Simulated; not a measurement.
# K_Pd (−1) in a 56-atom cell of K2PdCl4 (P4/mmm), part 2 of 2

Aim: the structure, spin and electronic states of K_Pd in K2PdCl4 (P4/mmm) with charge −1. The model is a cell of 56 host atoms with 1 Pd taken out and 1 K put in.

Plane-wave PAW DFT, PBEsol; relaxation and single points of a defect supercell at fixed charge in a uniform background.

So far: Starting point; Relaxation, PBEsol.

### Step 3. Single point

Level of this step: plane-wave PAW DFT, PBEsol; single point of a charged defect supercell on the structure relaxed with PBEsol.

Defect states can disperse in a cell of this size, so the energy is taken again at a 2×2×2 shifted mesh, on the relaxed structure. This run also reports how far each state near the gap is spread.

The sampling is now a 2×2×2 shifted mesh.

File qm1.point/input.yaml:

```yaml
crystal:
  checkpoint: "../qm1.relax.run"
  host: checkpoint
total_charge: -1
basis:
  ecutwfc: 420
  xc_grid: 2
hamiltonian:
  xc: pbesol
kpoints:
  mp_grid: { grid: [2, 2, 2], shift: [0.5, 0.5, 0.5] }
scf:
  occupations: { method: fermi_dirac, width: 0.01 }
  max_iter: 100
output:
  forces: true
  eigenvalues: true
  charged_corrections:
    epsilon: [2.99, 2.99, 2.47]
    static_epsilon: [5.62, 5.62, 4.55]
    defect_position: [0.5, 0.5, 0.5]
  eigenstates: { localisation: true }
  populations: true
  band_densities: [{ bands: [v1, v1] }, { bands: [c1, c1] }]
  write_density: true
  write_potential: true
  volumetric_format: npy
checkpoint:
  read: "../qm1.relax.run"
  write: "../qm1.point.run"
  compress: false
  write_wavefunctions: false
  write_every: 100000
```

Launch:

```console
dft run input.yaml --threads 4 --pin off --max-ram 7536MiB --backend cpu --events-out ev --progress --plain --runs-dir out
```

Numbers of over 12 decimals in the logs are rounded to 6 here.

Log:

```text
[...]
crystal.checkpoint: the structure is that of <dir>, a `relax` run, at its step 10: its result, under pbesol at a charge of -1 e; 56 atoms read, 0 with a starting moment; crystal.structure_sha256 for this input is
[...]
Crystal: 56 atoms, lattice volume = 1599.623 Å³
Basis set: ecut = 420 eV, 31131 PW (Γ), exchange–correlation on 144×144×240 points (8 copies of the dense FFT grid, shifted against one another)
Bands: 308, of which v1, the nominal top of the filled ones, is band 252 counted from 1 (251 counted from 0)
Symmetry: 1 space group operations
[...]
k-points: 4 of 8 (time reversal used)
[...]
Stability of the state it starts from, as read at its close in the unpolarized treatment: not read negative (Ritz values of 1 − χ₀K, real part plus size of imaginary part, from 1.0 to 1.1, by its mixing steps under no symmetry)
[...]
iter 1 solved again at ethr=2.33e-7 eV; its pass at ethr=3.10e-3 eV (dr2=1.18e-3 eV) is discarded
[...]
SCF iter   4: F=-108139.994666 eV  HF=-108139.994666 eV  |F-HF|=1.81e-8  |Δ(HF+E_count)|=   2.26e-7  Δρ=1.91e-6  dr2=8.14e-8  ethr=1.98e-11  ⟨swp⟩=14.5  Hψ=9774  notcnv=0
SCF 1 converged in 4 iterations: F = -108139.994666 eV  dr2 = 8.14e-8
[...]
WARN: The input density's exchange-correlation potential varies sharply where the density is thin. Do not read a vacuum level from v_tot or v_xc, or from such a field of the output density. [...]
SCF converged after 4 iterations
Free energy (F): -108139.994666 eV
[...]
Internal energy: -108139.994666 eV  (E = F + TS)
E sigma→0 (E₀):  -108139.994666 eV
Fermi energy:    3.567432 eV
[...]
--- Forces (eV/Å), atoms counted from 1 ---
  atom   1  K      0.00068060    -0.00000396     0.00291575
  atom   2  K     -0.00122969     0.00022439     0.00249509
  [... 12 atoms left out ...]
  atom  15  K     -0.00489186     0.00027837     0.00079541
  atom  16  K      0.00506214    -0.00004933     0.00233479
  atom  17  K      0.00037261    -0.00541453     0.00282640
  atom  18  K      0.00070134     0.00504617     0.00163095
  [... 10 atoms left out ...]
  atom  29  K     -0.00209987     0.00019262    -0.00197995
  [... 4 atoms left out ...]
  atom  34  K      0.00134411     0.00088932    -0.00401744
  [... 1 atom left out ...]
  atom  36  Cl     0.00274009     0.00350659     0.00252565
  [... 1 atom left out ...]
  atom  38  Cl     0.00360179    -0.00410241     0.00218423
  atom  39  Cl    -0.00364702     0.00613459     0.00205722
  [... 2 atoms left out ...]
  atom  42  Cl    -0.00362983    -0.00642718     0.00344402
  [... 14 atoms left out ...]
  max |Σ_I F_I| component: 1.16e-5 eV/Å
[...]
F Makov-Payne    = n/a  (the rows are of the electrons' constant alone; dft place-levels tells what screens the charge)
[...]
--- Band table (eV) ---
[...]
[... further k-points left out ...]
--- Löwdin populations: 56 sites ---
  site symbol       q [e]
     0      K      8.2884
     1      K      8.2883
  [... 12 atoms left out ...]
    14      K      8.2725
    15      K      8.2725
    16      K      8.2727
    17      K      8.2726
  [... 10 atoms left out ...]
    28      K      8.2704
  [... 4 atoms left out ...]
    33      K      8.2870
  [... 1 atom left out ...]
    35     Cl      7.7174
  [... 1 atom left out ...]
    37     Cl      7.7174
    38     Cl      7.7174
  [... 2 atoms left out ...]
    41     Cl      7.7174
  [... 14 atoms left out ...]
  spilling = 0.005686 (of n_electrons = 504.000000)
--- Band densities, each state counted as filled ---
  window                                       electrons  max residual (eV)  cut levels
  bands: [v1, v1]                               2.000000             3.6e-9           2
  bands: [c1, c1]                               2.000000             1.3e-4           0
```

It took 2.5 min on 4 threads of Arm Neoverse V2, shared host; peak memory 4.9 GiB; 10 min of CPU time.

Under PBEsol at a 2×2×2 shifted mesh the largest force component on this structure is 0.01 eV/Å.

From eigenstates.tsv, first k-point; energies on the run's zero. The participation number counts the atoms that a state is spread over, of 56; bands count from 0.

| spin | band | energy (eV) | occupation | participation | largest share on | share |
| --- | --- | --- | --- | --- | --- | --- |
| both | 246 | 2.591 | 2.00 | 8.7 | Cl36 | 0.15 |
| both | 247 | 2.676 | 2.00 | 5.7 | Cl38 | 0.21 |
| both | 248 | 2.788 | 2.00 | 2.5 | Pd33 | 0.62 |
| both | 249 | 2.894 | 2.00 | 4.7 | Pd33 | 0.42 |
| both | 250 | 2.948 | 2.00 | 2.8 | Pd33 | 0.58 |
| both | 251 | 2.951 | 2.00 | 2.8 | Pd33 | 0.57 |
| both | 252 | 4.179 | 0.00 | 8.0 | Pd5 | 0.23 |
| both | 253 | 4.300 | 0.00 | 7.7 | Pd48 | 0.25 |
| both | 254 | 4.484 | 0.00 | 6.8 | Pd20 | 0.29 |
| both | 255 | 4.560 | 0.00 | 7.4 | Pd6 | 0.24 |
| both | 256 | 4.667 | 0.00 | 7.3 | Pd47 | 0.26 |

Under PBEsol at the first k-point of a 2×2×2 shifted mesh, the highest filled state is spread over 3 of 56 atoms, and the lowest empty one, 1.23 eV above it, is spread over 8 of 56 atoms.

Löwdin populations of the atoms near the centre, and their excess over far atoms of the same element, which can also hold differences between inequivalent host sites (the log counts sites from 0):

| atom | distance from the centre (Å) | electrons | excess |
| --- | --- | --- | --- |
| K34 | 0.89 | 8.287 | -0.002 |
| Cl42 | 2.74 | 7.717 | 0.195 |
| Cl38 | 2.75 | 7.717 | 0.195 |
| Cl39 | 2.75 | 7.717 | 0.195 |
| Cl36 | 2.75 | 7.717 | 0.195 |
| K15 | 3.88 | 8.273 | -0.017 |
| K18 | 3.89 | 8.273 | -0.017 |
| K16 | 3.89 | 8.273 | -0.017 |

Smooth density of the highest filled band in the ac plane at fractional y = 0.500, through the centre, with atoms of Pd and Cl and K within 0.45 Å of it.

Values in units of 1e-3 Å⁻³, 13 rows by 16 columns, each cell a mean:
```
0.0 0.0 0.0 0.0 0.0 0.0 0.0 0.0 0.0 0.0 0.0 0.0 0.0 0.0 0.0 0.0
0.0 0.0 0.0 0.0 0.0 0.0 0.0 0.0 0.0 0.0 0.0 0.0 0.0 0.0 0.0 0.0
0.0 0.0 0.0 0.0 0.0 0.0 0.0 0.0 0.0 0.0 0.0 0.0 0.0 0.0 0.0 0.0
0.0 0.0 0.0 0.0 0.0 0.0 0.0 0.0 0.0 0.0 0.0 0.0 0.0 0.0 0.0 0.0
0.0 0.0 0.0 0.0 0.0 0.0 0.0 0.0 0.0 0.0 0.0 0.0 0.0 0.0 0.0 0.0
0.0 0.0 0.3 1.1 0.6 0.1 0.0 0.0 0.0 0.0 0.0 0.3 1.1 0.6 0.1 0.0
0.0 0.0 0.3 1.5 1.1 0.2 0.0 0.0 0.0 0.0 0.1 0.7 1.7 0.6 0.1 0.0
0.0 0.0 0.1 0.4 0.4 0.1 0.0 0.0 0.0 0.0 0.1 0.3 0.5 0.2 0.0 0.0
0.0 0.0 0.0 0.0 0.0 0.0 0.0 0.0 0.0 0.0 0.0 0.0 0.0 0.0 0.0 0.0
0.0 0.0 0.0 0.0 0.0 0.0 0.0 0.1 0.1 0.0 0.0 0.0 0.0 0.0 0.0 0.0
0.0 0.0 0.0 0.0 0.0 0.0 0.0 0.0 0.0 0.0 0.0 0.0 0.0 0.0 0.0 0.0
0.0 0.0 0.0 0.0 0.0 0.0 0.0 0.0 0.0 0.0 0.0 0.0 0.0 0.0 0.0 0.0
0.0 0.0 0.0 0.0 0.0 0.0 0.0 0.0 0.0 0.0 0.0 0.0 0.0 0.0 0.0 0.0
```
Columns run along a (9.9 Å), rows up along c (16.4 Å). Atoms in or near the plane, at fractional coordinates: Pd at (0.50, 0.00), Cl at (0.73, 0.00), Cl at (0.27, 0.00), Pd at (0.50, 0.24), Cl at (0.73, 0.25), Cl at (0.27, 0.25), K at (0.50, 0.55), Cl at (0.78, 0.50), Cl at (0.22, 0.50), Pd at (0.50, 0.76), Cl at (0.73, 0.75), Cl at (0.27, 0.75).

Smooth density of the lowest empty band in the ac plane at fractional y = 0.500, through the centre, with atoms of Pd and Cl and K within 0.45 Å of it.

Values in Å⁻³, 13 rows by 16 columns, each cell a mean:
```
0.00 0.00 0.01 0.01 0.01 0.02 0.02 0.08 0.05 0.05 0.01 0.02 0.01 0.01 0.00 0.00
0.00 0.00 0.00 0.00 0.00 0.00 0.00 0.00 0.00 0.00 0.00 0.00 0.00 0.00 0.00 0.00
0.00 0.00 0.00 0.00 0.00 0.00 0.00 0.00 0.00 0.00 0.00 0.00 0.00 0.00 0.00 0.00
0.00 0.00 0.00 0.00 0.00 0.00 0.00 0.01 0.01 0.01 0.00 0.00 0.00 0.00 0.00 0.00
0.00 0.00 0.00 0.00 0.00 0.00 0.00 0.00 0.00 0.00 0.00 0.00 0.00 0.00 0.00 0.00
0.00 0.00 0.00 0.00 0.00 0.00 0.00 0.00 0.00 0.00 0.00 0.00 0.00 0.00 0.00 0.00
0.00 0.00 0.00 0.00 0.00 0.00 0.00 0.00 0.00 0.00 0.00 0.00 0.00 0.00 0.00 0.00
0.00 0.00 0.00 0.00 0.00 0.00 0.00 0.00 0.00 0.00 0.00 0.00 0.00 0.00 0.00 0.00
0.00 0.00 0.00 0.00 0.00 0.00 0.00 0.00 0.00 0.00 0.00 0.00 0.00 0.00 0.00 0.00
0.00 0.00 0.00 0.00 0.00 0.00 0.00 0.00 0.00 0.00 0.00 0.00 0.00 0.00 0.00 0.00
0.00 0.00 0.00 0.00 0.00 0.00 0.00 0.00 0.00 0.00 0.00 0.00 0.00 0.00 0.00 0.00
0.00 0.00 0.00 0.00 0.00 0.00 0.00 0.00 0.00 0.00 0.00 0.00 0.00 0.00 0.00 0.00
0.00 0.00 0.01 0.02 0.01 0.02 0.03 0.17 0.12 0.09 0.01 0.02 0.02 0.02 0.00 0.00
```
Columns run along a (9.9 Å), rows up along c (16.4 Å). Atoms in or near the plane, at fractional coordinates: Pd at (0.50, 0.00), Cl at (0.73, 0.00), Cl at (0.27, 0.00), Pd at (0.50, 0.24), Cl at (0.73, 0.25), Cl at (0.27, 0.25), K at (0.50, 0.55), Cl at (0.78, 0.50), Cl at (0.22, 0.50), Pd at (0.50, 0.76), Cl at (0.73, 0.75), Cl at (0.27, 0.75).

Valence density in the ac plane at fractional y = 0.500, through the centre, with atoms of Pd and Cl and K within 0.45 Å of it. It is the smooth field of the valence electrons, not physical close to the nuclei.

Values in units of 1e0 e/Å³, 13 rows by 16 columns, each cell a mean:
```
0.0 0.0 0.1 0.7 1.0 0.7 0.4 3.2 4.5 0.8 0.5 0.9 0.9 0.3 0.0 0.0
0.0 0.0 0.0 0.0 0.1 0.0 0.0 0.1 0.1 0.0 0.0 0.1 0.0 0.0 0.0 0.0
0.0 0.0 0.1 0.6 0.9 0.6 0.4 3.0 4.1 0.8 0.5 0.9 0.8 0.2 0.0 0.0
0.0 0.0 0.2 1.0 1.0 1.0 0.6 4.7 6.4 1.2 0.7 1.1 1.1 0.4 0.0 0.0
0.0 0.0 0.0 0.1 0.1 0.1 0.1 0.1 0.2 0.1 0.1 0.1 0.1 0.0 0.0 0.0
0.0 0.0 0.3 0.6 0.4 0.1 0.4 2.5 3.1 0.8 0.1 0.3 0.6 0.4 0.1 0.0
0.0 0.1 1.0 1.2 1.3 0.4 0.1 0.7 0.9 0.2 0.2 1.1 1.2 1.3 0.3 0.0
0.0 0.0 0.1 0.2 0.2 0.1 0.0 0.0 0.0 0.0 0.0 0.1 0.2 0.2 0.0 0.0
0.0 0.0 0.0 0.1 0.1 0.1 0.1 0.1 0.1 0.1 0.1 0.1 0.1 0.0 0.0 0.0
0.0 0.0 0.2 1.1 1.1 1.1 0.7 5.8 8.0 1.5 0.8 1.2 1.2 0.4 0.0 0.0
0.0 0.0 0.1 0.5 0.8 0.5 0.3 1.8 2.5 0.5 0.3 0.7 0.7 0.2 0.0 0.0
0.0 0.0 0.0 0.0 0.1 0.0 0.0 0.1 0.1 0.0 0.0 0.1 0.1 0.0 0.0 0.0
0.0 0.0 0.2 0.9 1.0 0.9 0.6 4.5 6.1 1.1 0.7 1.0 1.0 0.3 0.0 0.0
```
Columns run along a (9.9 Å), rows up along c (16.4 Å). Atoms in or near the plane, at fractional coordinates: Pd at (0.50, 0.00), Cl at (0.73, 0.00), Cl at (0.27, 0.00), Pd at (0.50, 0.24), Cl at (0.73, 0.25), Cl at (0.27, 0.25), K at (0.50, 0.55), Cl at (0.78, 0.50), Cl at (0.22, 0.50), Pd at (0.50, 0.76), Cl at (0.73, 0.75), Cl at (0.27, 0.75).

From the caveats of place-levels on the PBEsol run of this state at a 2×2×2 shifted mesh, each cut to its opening words:

- charge −1: it parts from the run at its places by a charge that spreads by about 2.8 Å along one vector (1.7 Å or more is wide), by its potential at epsilon [2.99, 2.99, [...]
- charge −1: its alignment with the host at atomic sites is doubtful: the mean over the far sites moves by +0.1608 eV from their farther parts to their nearer, more than [...]
- charge −1: the far atoms show a dipole or second moment of the defect's charge, for which the correction takes or leaves out 0.083 eV: further moments aren't read, and [...]

### Step 4. Outcome

* charge: −1
* total moment: none, the run has no spin polarisation
* energy gained in the first finished relaxation of this state as set up: 4.76 eV, from the randomly displaced start
* largest displacement from the ideal sites: 0.89 Å
* neighbours of K34: Cl 2.87, Cl 2.87, Cl 2.87, Cl 2.87, Pd 3.28, K 3.72, K 3.73, K 3.73, K 3.73 Å
* move of K34 off its site: 0.89 Å
* highest filled state at the first k-point: spread over 3 of 56 atoms
* lowest empty state at the first k-point: 1.23 eV above it, spread over 8 of 56 atoms

What this shows: At charge −1 the cell relaxes by 4.76 eV from its start (a figure that depends in part on that start) in its first finished relaxation; after the last one (PBEsol) atoms stand up to 0.89 Å from the ideal sites; at the first k-point the highest filled state is spread over 3 of 56 atoms and the lowest empty one lies 1.23 eV above it. place-levels (PBEsol) holds charge −1 at 0 μB, and puts (0/−1) at 0.11 eV above the valence top, with a gap of 1.53 eV. The energy fell by 4.759 eV from the randomly displaced start; against the sites as typed, K34 ends farthest off, by 0.89 Å, once the mean shift is taken out. K34 ends 0.89 Å from where it was put, so the defect's name tells the start alone. Against a neutral run at the same places, place-levels reads the difference in charge as wide (2.75 Å where it is widest against the cell, wide from 1.71 Å); the carrier so read can be that of either run. Keep in mind: PBEsol makes the gap too small and tends to spread out bound carriers; spin–orbit coupling, which can matter with heavy atoms, is left out.

[Logs are printed without paths, hosts, clocks, repeated set-up lines and the standing remarks that a program may print on its own settings, such as how far it seeks lower states.]

[Hosts, paths, dates, database ids (printed as entryN), source tags and the programs' standing remarks are cut or masked in the printed files.]

[A defect's name tells the site on which it was built; relaxed atoms can leave that site.]

[For some hosts the program warned that the k-mesh of the response run may be too coarse for force constants and the static dielectric constant; such warnings are not shown here.]
